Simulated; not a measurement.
# GaN (P6_3mc): converging a phonon calculation

Wanted: convergence of the phonons of GaN (P6_3mc) against cost.

Main program and level: unnamed code; DFT LDA, scalar-relativistic, plane waves, PAW; PAW set soft_1.

This is a report of a sequence of runs, with most program output left out.

The database entry behind the starting cell differs from later determinations by our own check (about 0.3 % short, ideal inner coordinate), so it need not match the best structure at ambient conditions.

### Step 1. Set-up

The structure is hexagonal, space group P6_3mc (No. 186). Conventional cell: a = 3.152 Å, b = 3.152 Å, c = 5.138 Å, α = 90.00°, β = 90.00°, γ = 120.00°. Nearest to Ga lie 4 N at 1.93 Å. Nearest to N lie 4 Ga at 1.93 Å. Farther neighbours and most contacts between anions are not listed.

### Step 2. Tight relaxation

The k mesh is raised to 12×12×8 since a zone-centre run on the first mesh warned that it was too coarse for the force constants, and the cell is relaxed again on it.

input.yaml

```yaml
crystal:
  lattice:
    - [3.1516453345, 0.0, 0.0]
    - [-1.5758226673, 2.7294049234, 0.0]
    - [0.0, 0.0, 5.1382747378]
  atoms:
    - { symbol: Ga, position: [0.3333333333, 0.6666666667, -0.0006998036] }
    - { symbol: Ga, position: [0.6666666667, 0.3333333333, 0.4993001964] }
    - { symbol: "N", position: [0.3333333333, 0.6666666667, 0.3756998036] }
    - { symbol: "N", position: [0.6666666667, 0.3333333333, 0.8756998036] }
kpoints:
  mp_grid: { grid: [12, 12, 8] }
hamiltonian:
  xc: lda
  pseudopotentials: { kind: paw, paw: { folder: soft_1 }, xc_functional: pbe }
scf:
  occupations: { method: fixed }
output:
  forces: true
  stress: true
  eigenvalues: true
  write_density: true
  write_potential: true
  elf: true
  volumetric_format: npy
relax:
  adjacent_minimum: "off"
  f_tol: 0.001
  max_steps: 60
  cell: { stress_tol: 0.01 }
```

Started as:

```
$ dft run input.yaml --threads 8 --pin off --max-ram 16384MiB --backend cpu --events-out ev --progress --plain --runs-dir out
```

It took 2.5 s on 8 threads of AMD EPYC 7B13 (Zen 3), shared host; peak memory 0.55 GiB.

Little changed from the start: no atom moved by 0.005 Å and no cell edge by 0.1 %.

This step gave:

```
pressure           : 4.23e-4 GPa
gap on the k-mesh  : 2.134 eV
volume per atom    : 11.05 Å³
direct gap on mesh : 2.134 eV
```

Valence density in the ac plane at fractional y = 0.333, with atoms of Ga and N within 0.2 Å of it. It is the smooth field of the valence electrons, not physical close to the nuclei.

Ten steps, logarithmic in the rise over the least value, from '0' (0 e/Å³) to '9' (44 e/Å³):
```
1111111223343321
1100111234444321
1000011234444421
1000001234444321
0000001123444321
0000000123333211
0000000112222110
0000000011221110
0000000011121110
0000000112332210
0000000124665311
0000001246897521
1000011247998521
1111111247897521
1111111124665321
1111111112333211
1111111111111110
0011100000000000
0000000000000000
0000000000000000
0000000000000000
0000000000000000
0000000000000000
0000000000000000
0011100111111110
1111111112222211
```
Columns run along a (3.2 Å), rows up along c (5.1 Å). Atoms in or near the plane, at fractional coordinates: Ga at (0.67, 0.50), N at (0.67, 0.88).

ELF in the ac plane at fractional y = 0.333, with atoms of Ga and N within 0.2 Å of it. It is the smooth field of the valence electrons, not physical close to the nuclei.

Ten even steps from '0' (0.00) to '9' (0.82):
```
4222236899889997
5222247997436998
5322248995104898
6311258996215898
5211247998768998
4211136899999986
3100124689999875
1000012455665543
1100012223333322
1111112222112222
2222222210000122
2344332210000022
3456533210120012
4677653210000023
5777763210000123
5777764322111223
6777764322222224
5677654322222223
4566543211111123
3444432110000111
1233221100000001
1222211100000011
1222211122222211
2222222345555432
2222223578888764
3222234799999985
```
Columns run along a (3.2 Å), rows up along c (5.1 Å). Atoms in or near the plane, at fractional coordinates: Ga at (0.67, 0.50), N at (0.67, 0.88).

Electrostatic potential energy in the ac plane at fractional y = 0.333, with atoms of Ga and N within 0.2 Å of it. With pseudopotentials it is smooth inside the atoms' cores, unlike the true potential.

Ten even steps from '_' (-33 eV) to '@' (41 eV):
```
++========++++++==::____..--++++
++++====++++++==::________..==++
++++++++++++++==..__________--++
++++++++++++++==::________..--++
**************++--..______::==++
**************++++--::::::==++**
**************++++++====++++++**
**************++++++======++++++
++**********++++============++++
++********++++====++****++====++
++++******++====++##@@@@%%**====
++++****++++====##@@@@@@@@%%++==
++++****++++==++##@@@@@@@@%%++==
++++****++++====##@@@@@@@@%%++==
++++++++++++====++%%@@@@%%**====
++++++++++++++====++****++====++
++****++++++++++============++++
**************++++++======++++++
****************++++++++++++****
********************************
********************************
++++++++++++********************
++++++++++++++****************++
++++======++++++**************++
++========++++++++++++++++++++++
++========++++++++==----==++++++
```
Columns run along a (3.2 Å; values clipped at the 3rd and 97th percentile), rows up along c (5.1 Å). Atoms in or near the plane, at fractional coordinates: Ga at (0.67, 0.50), N at (0.67, 0.88).

The largest force component left is 0.0084 meV/Å and the pressure is 0.000 GPa, within the tolerances set. The cell now holds 11.05 Å³/atom.

### Step 3. Response at finite wavevector

Stability and thermal properties need the whole zone. Linear response on a 3×3×2 q mesh gives force constants as far as a supercell of that size would, and the tensors from the zone-centre run are typed in so that the long-range dipole term is interpolated apart.

input.yaml, the sections that differ from step 2:

```yaml
output:
  eigenvalues: true
phonons:
  method: dfpt
  qmesh: [3, 3, 2]
  temperatures: { t_max: 1000, t_step: 50 }
  qpath:
    path:
      - [[0.0, 0.0, 0.0], [0.5, 0.0, 0.0], [0.33333333, 0.33333333, 0.0], [0.0, 0.0, 0.0], [0.0, 0.0, 0.5], [0.5, 0.0, 0.5], [0.33333333, 0.33333333, 0.5], [0.0, 0.0, 0.5]]
      - [[0.5, 0.0, 0.5], [0.5, 0.0, 0.0]]
      - [[0.33333333, 0.33333333, 0.5], [0.33333333, 0.33333333, 0.0]]
    npoints: 10
  non_analytic_term:
    high_frequency_dielectric_tensor: [[5.6194, 0.0, 0.0], [0.0, 5.6194, 0.0], [0.0, 0.0, 5.7927]]
    born_effective_charges:
      - { species: Ga, tensor: [[2.5855, 0.0, 0.0], [0.0, 2.5855, 0.0], [0.0, 0.0, 2.722]] }
      - { species: Ga, tensor: [[2.5855, 0.0, 0.0], [0.0, 2.5855, 0.0], [0.0, 0.0, 2.722]] }
      - { species: "N", tensor: [[-2.5855, 0.0, 0.0], [0.0, -2.5855, 0.0], [0.0, 0.0, -2.722]] }
      - { species: "N", tensor: [[-2.5855, 0.0, 0.0], [0.0, -2.5855, 0.0], [0.0, 0.0, -2.722]] }
    source: "zone-centre run at this cell"
# crystal, kpoints, hamiltonian, scf: as in step 2
# relax: removed
```

Run time: 3.4 min. Hardware: 8 threads; peak memory 1.9 GiB.

This step gave:

```
sum-rule residual before enforcement                    : 2.16e-5 eV/Å²
lowest frequency on the path                            : 0 cm⁻¹
point group                                             : 6mm
highest frequency on the path or at a solved wavevector : 735.6 cm⁻¹
highest optical mode at the zone centre (no LO-TO term) : 698.1 cm⁻¹
lowest optical zone-centre mode                         : 139.9 cm⁻¹
lowest mode on the q mesh (acoustic modes at Γ apart)   : 106.8 cm⁻¹
```

Frequencies (cm⁻¹) solved at each irreducible wavevector; negative means imaginary. Frequencies by wavevector, by row:

| q in reciprocal lattice units | star | mode 1 | mode 2 | mode 3 | mode 4 | mode 10 | mode 11 | mode 12 |
| --- | --- | --- | --- | --- | --- | --- | --- | --- |
| 0 0 0 | 1 | 0 | 0 | 0 | 139.9 | 569.5 | 569.5 | 698.1 |
| 0 0 -0.5 | 1 | 106.8 | 106.8 | 106.8 | 106.8 | 564 | 715.4 | 715.4 |
| 0 0.3333 0 | 6 | 123.5 | 147 | 185.8 | 249.9 | 648.3 | 680.4 | 711.2 |
| 0 0.3333 -0.5 | 6 | 163.7 | 163.7 | 173.5 | 173.5 | 610 | 698.5 | 698.5 |
| 0.3333 0.3333 0 | 2 | 211.8 | 211.8 | 217.2 | 257 | 652.9 | 652.9 | 689.8 |
| 0.3333 0.3333 -0.5 | 2 | 157.2 | 157.2 | 240.7 | 240.7 | 664.4 | 672.5 | 672.5 |

Interpolated from a 3×3×2 q mesh, with the LO-TO term (at Γ the limit along the path; where Γ stands inside the path, tables give the limit on arrival). The phonon branches at the labelled points (cm⁻¹):

| point | branch 1 | branch 2 | branch 3 | branch 4 | branch 9 | branch 10 | branch 11 | branch 12 |
| --- | --- | --- | --- | --- | --- | --- | --- | --- |
| Γ | 0 | 0 | 0 | 140 | 570 | 570 | 698 | 736 |
| halfway | 103 | 115 | 168 | 209 | 593 | 629 | 684 | 718 |
| M | 138 | 184 | 205 | 234 | 617 | 646 | 692 | 703 |
| halfway | 177 | 192 | 223 | 235 | 626 | 645 | 680 | 697 |
| K | 212 | 212 | 217 | 257 | 649 | 653 | 653 | 690 |
| halfway | 130 | 134 | 189 | 224 | 601 | 634 | 681 | 712 |
| Γ | 0 | 0 | 0 | 140 | 570 | 570 | 698 | 736 |
| halfway | 61 | 61 | 129 | 132 | 568 | 568 | 703 | 726 |
| A | 107 | 107 | 107 | 107 | 564 | 564 | 715 | 715 |
| halfway | 148 | 148 | 172 | 172 | 602 | 602 | 700 | 700 |
| L | 173 | 173 | 177 | 177 | 613 | 613 | 700 | 700 |
| halfway | 161 | 161 | 212 | 212 | 635 | 635 | 692 | 692 |
| H | 157 | 157 | 241 | 241 | 664 | 664 | 672 | 672 |
| halfway | 165 | 165 | 173 | 173 | 608 | 608 | 696 | 696 |
| A | 107 | 107 | 107 | 107 | 564 | 564 | 715 | 715 |
| jump to L | 173 | 173 | 177 | 177 | 613 | 613 | 700 | 700 |
| halfway | 151 | 173 | 198 | 206 | 613 | 634 | 694 | 704 |
| M | 138 | 184 | 205 | 234 | 617 | 646 | 692 | 703 |
| jump to H | 157 | 157 | 241 | 241 | 664 | 664 | 672 | 672 |
| halfway | 182 | 182 | 225 | 253 | 657 | 661 | 661 | 685 |
| K | 212 | 212 | 217 | 257 | 649 | 653 | 653 | 690 |

Symmetry leaves 6 wavevectors to solve. The lowest mode among them, the acoustic zeros apart, lies at q = (0, 0, -0.5) and is real, 107 cm⁻¹.

### Step 4. Another q mesh, q mesh 2×2×1

The q mesh is changed to 2×2×1, to see how far the force constants must reach.

Changes to input.yaml since step 3:

```diff
@@ -21,3 +21,3 @@
   method: dfpt
-  qmesh: [3, 3, 2]
+  qmesh: [2, 2, 1]
   temperatures: { t_max: 1000, t_step: 50 }
```

It took 32 s on 8 threads; peak memory 1.2 GiB.

This step gave:

```
lowest mode on the q mesh (acoustic modes at Γ apart)         : 136.8 cm⁻¹
highest frequency at a solved wavevector (no LO-TO term at Γ) : 698.6 cm⁻¹
```

Frequencies (cm⁻¹) solved at each irreducible wavevector; negative means imaginary. Frequencies by wavevector, by row:

| q in reciprocal lattice units | star | mode 1 | mode 2 | mode 3 | mode 4 | mode 10 | mode 11 | mode 12 |
| --- | --- | --- | --- | --- | --- | --- | --- | --- |
| 0 0 0 | 1 | 0 | 0 | 0 | 139.9 | 569.5 | 569.5 | 698.1 |
| 0 -0.5 0 | 3 | 136.8 | 184.3 | 194.8 | 237.3 | 645.8 | 679.1 | 698.6 |

### Step 5. Another k mesh, k-mesh 4×4×2, q mesh 2×2×2

The k mesh is changed to 4×4×2 on a small fixed q mesh, to find the coarsest that serves.

input.yaml, the sections that differ from step 4:

```yaml
kpoints:
  mp_grid: { grid: [4, 4, 2] }
phonons:
  method: dfpt
  dielectric: true
  rigid_motions: translations
  qmesh: [2, 2, 2]
  temperatures: { t_max: 1000, t_step: 50 }
  qpath:
    path:
      - [[0.0, 0.0, 0.0], [0.5, 0.0, 0.0], [0.33333333, 0.33333333, 0.0], [0.0, 0.0, 0.0], [0.0, 0.0, 0.5], [0.5, 0.0, 0.5], [0.33333333, 0.33333333, 0.5], [0.0, 0.0, 0.5]]
      - [[0.5, 0.0, 0.5], [0.5, 0.0, 0.0]]
      - [[0.33333333, 0.33333333, 0.5], [0.33333333, 0.33333333, 0.0]]
    npoints: 10
# crystal, hamiltonian, scf, output: as in step 4
```

The job ended after 18 s (8 threads; peak memory 0.85 GiB).

The run finished; it serves as a test, and its numbers are not taken as the result.

### Step 6. Another k mesh, k-mesh 6×6×4, q mesh 2×2×2

The k mesh is changed to 6×6×4 on a small fixed q mesh, to find the coarsest that serves.

Changes to input.yaml since step 5:

```diff
@@ -11,3 +11,3 @@
 kpoints:
-  mp_grid: { grid: [4, 4, 2] }
+  mp_grid: { grid: [6, 6, 4] }
 hamiltonian:
```

It took 26 s on 8 threads; peak memory 0.89 GiB.

The run finished; it serves as a test, and its numbers are not taken as the result.

### Step 7. Another k mesh, k-mesh 8×8×6, q mesh 2×2×2

The k mesh is changed to 8×8×6 on a small fixed q mesh, to find the coarsest that serves.

Changes to input.yaml since step 6:

```diff
@@ -11,3 +11,3 @@
 kpoints:
-  mp_grid: { grid: [6, 6, 4] }
+  mp_grid: { grid: [8, 8, 6] }
 hamiltonian:
```

Run time: 44 s. Hardware: 8 threads; peak memory 1.3 GiB.

The highest optical mode at the zone centre (no LO-TO term) is 698.1 cm⁻¹, +0.0 cm⁻¹ against the base run.

The log warns of the k mesh: “the force constants stand on the 8×8×6 k-mesh, whose period is 11.91 times the interband length at k = (0.0000, 0.0000, 0.0000), direct gap 2.134 eV, under 14: take them and everything formed from them as unconverged”.

### Step 8. Another k mesh, q mesh 2×2×2

The k mesh is changed to 12×12×8 on a small fixed q mesh, to find the coarsest that serves.

Changes to input.yaml since step 7:

```diff
@@ -11,3 +11,3 @@
 kpoints:
-  mp_grid: { grid: [8, 8, 6] }
+  mp_grid: { grid: [12, 12, 8] }
 hamiltonian:
```

The job ended after 94 s (8 threads; peak memory 1.8 GiB; 11 min of CPU time).

The highest optical mode at the zone centre (no LO-TO term) is 698.1 cm⁻¹, +0.0 cm⁻¹ against the base run.

### Step 9. Another cutoff, cutoff 170 eV, q mesh 2×2×2

The cutoff is set to 170 eV on a small fixed q mesh.

Changes to input.yaml since step 8:

```diff
@@ -21,4 +21,2 @@
   method: dfpt
-  dielectric: true
-  rigid_motions: translations
   qmesh: [2, 2, 2]
@@ -31 +29,3 @@
     npoints: 10
+basis:
+  ecutwfc: 170
```

Elapsed: 72 s, on 8 threads; peak memory 1.4 GiB; 7.8 min of CPU time.

The run finished; it serves as a test, and its numbers are not taken as the result.

### Step 10. Another cutoff, cutoff 230 eV, q mesh 2×2×2

The cutoff is set to 230 eV on a small fixed q mesh.

Changes to input.yaml since step 9:

```diff
@@ -30,2 +30,2 @@
 basis:
-  ecutwfc: 170
+  ecutwfc: 230
```

It took 85 s on 8 threads; peak memory 1.8 GiB.

The run finished; it serves as a test, and its numbers are not taken as the result.

### Step 11. Another cutoff, cutoff 290 eV, q mesh 2×2×2

The cutoff is set to 290 eV on a small fixed q mesh.

Changes to input.yaml since step 10:

```diff
@@ -30,2 +30,2 @@
 basis:
-  ecutwfc: 230
+  ecutwfc: 290
```

Wall time 61 s (8 threads); peak memory 1.2 GiB.

The run finished; it serves as a test, and its numbers are not taken as the result.

### Step 12. Another cutoff, cutoff 360 eV, q mesh 2×2×2

The cutoff is set to 360 eV on a small fixed q mesh.

Changes to input.yaml since step 11:

```diff
@@ -30,2 +30,2 @@
 basis:
-  ecutwfc: 290
+  ecutwfc: 360
```

Elapsed: 69 s, on 8 threads; peak memory 1.4 GiB.

Frequencies (cm⁻¹) solved at each irreducible wavevector; negative means imaginary. Frequencies by wavevector, by row:

| q in reciprocal lattice units | star | mode 1 | mode 2 | mode 3 | mode 4 | mode 10 | mode 11 | mode 12 |
| --- | --- | --- | --- | --- | --- | --- | --- | --- |
| 0 0 0 | 1 | 0 | 0 | 0 | 139.5 | 568.4 | 568.4 | 697.2 |
| 0 0 -0.5 | 1 | 106.5 | 106.5 | 106.5 | 106.5 | 563 | 714.7 | 714.7 |
| 0 -0.5 0 | 3 | 136.5 | 184.2 | 194.6 | 237.2 | 645 | 678.1 | 697.6 |
| 0 -0.5 -0.5 | 3 | 169.6 | 169.6 | 173.6 | 173.6 | 608.5 | 690.4 | 690.4 |

The highest optical mode at the zone centre (no LO-TO term) is 697.2 cm⁻¹, -0.8 cm⁻¹ against the base run.

### Step 13. Another cutoff, cutoff 550 eV, q mesh 2×2×2

The cutoff is set to 550 eV on a small fixed q mesh.

Changes to input.yaml since step 12:

```diff
@@ -30,2 +30,2 @@
 basis:
-  ecutwfc: 360
+  ecutwfc: 550
```

Wall time 2.1 min (8 threads); peak memory 2.3 GiB.

Frequencies (cm⁻¹) solved at each irreducible wavevector; negative means imaginary. Frequencies by wavevector, by row:

| q in reciprocal lattice units | star | mode 1 | mode 2 | mode 3 | mode 4 | mode 10 | mode 11 | mode 12 |
| --- | --- | --- | --- | --- | --- | --- | --- | --- |
| 0 0 0 | 1 | 0 | 0 | 0 | 139.9 | 569.5 | 569.5 | 698.3 |
| 0 0 -0.5 | 1 | 106.8 | 106.8 | 106.8 | 106.8 | 564 | 715.5 | 715.5 |
| 0 -0.5 0 | 3 | 136.8 | 184.3 | 194.8 | 237.3 | 646 | 679.3 | 698.8 |
| 0 -0.5 -0.5 | 3 | 169.6 | 169.6 | 173.9 | 173.9 | 609.3 | 691.6 | 691.6 |

The highest optical mode at the zone centre (no LO-TO term) is 698.3 cm⁻¹, +0.2 cm⁻¹ against the base run.

### Step 14. What came out

- highest optical mode at the zone centre (no LO-TO term), k-mesh 4×4×2: 696 cm⁻¹
- highest optical mode at the zone centre (no LO-TO term), k-mesh 6×6×4: 698 cm⁻¹
- highest optical mode at the zone centre (no LO-TO term), k-mesh 8×8×6: 698 cm⁻¹
- highest optical mode at the zone centre (no LO-TO term), k-mesh 12×12×8: 698 cm⁻¹
- highest optical mode at the zone centre (no LO-TO term), cutoff 170 eV: 686 cm⁻¹
- highest optical mode at the zone centre (no LO-TO term), cutoff 230 eV: 694 cm⁻¹
- highest optical mode at the zone centre (no LO-TO term), cutoff 290 eV: 709 cm⁻¹
- highest optical mode at the zone centre (no LO-TO term), cutoff 360 eV: 697 cm⁻¹
- highest optical mode at the zone centre (no LO-TO term), cutoff 550 eV: 698 cm⁻¹

What this shows: Over the whole k mesh series, coarse runs included, the lowest mode on the q mesh (acoustic modes at Γ apart) runs from 106.8 to 107.2 cm⁻¹; from 4×4×2 on all solved modes stay within 5.1 cm⁻¹ of the finest run (12×12×8), against a tolerance of 7.2. Over the whole cutoff series, coarse runs included, the lowest mode on the q mesh (acoustic modes at Γ apart) runs from 93.1 to 116.3 cm⁻¹; from 360 eV on all solved modes stay within 1.2 cm⁻¹ of the finest run (550 eV), against a tolerance of 7.2. All runs share the cell relaxed at the base settings, which is not exactly at rest under another k mesh or cutoff. The program warns that the interpolation holds no quadrupole term, so branches close to Γ can be off in this crystal. The PAW files were made for PBE and serve the other functionals too. These are harmonic frequencies at zero temperature: anharmonic shifts, linewidths and thermal expansion are left out.

[Logs are printed without paths, hosts, clocks, repeated set-up lines and the standing remarks that a program may print on its own settings, such as how far it seeks lower states.]

[Hosts, paths, dates, database ids (printed as entryN), source tags and the programs' standing remarks are cut or masked in the printed files.]
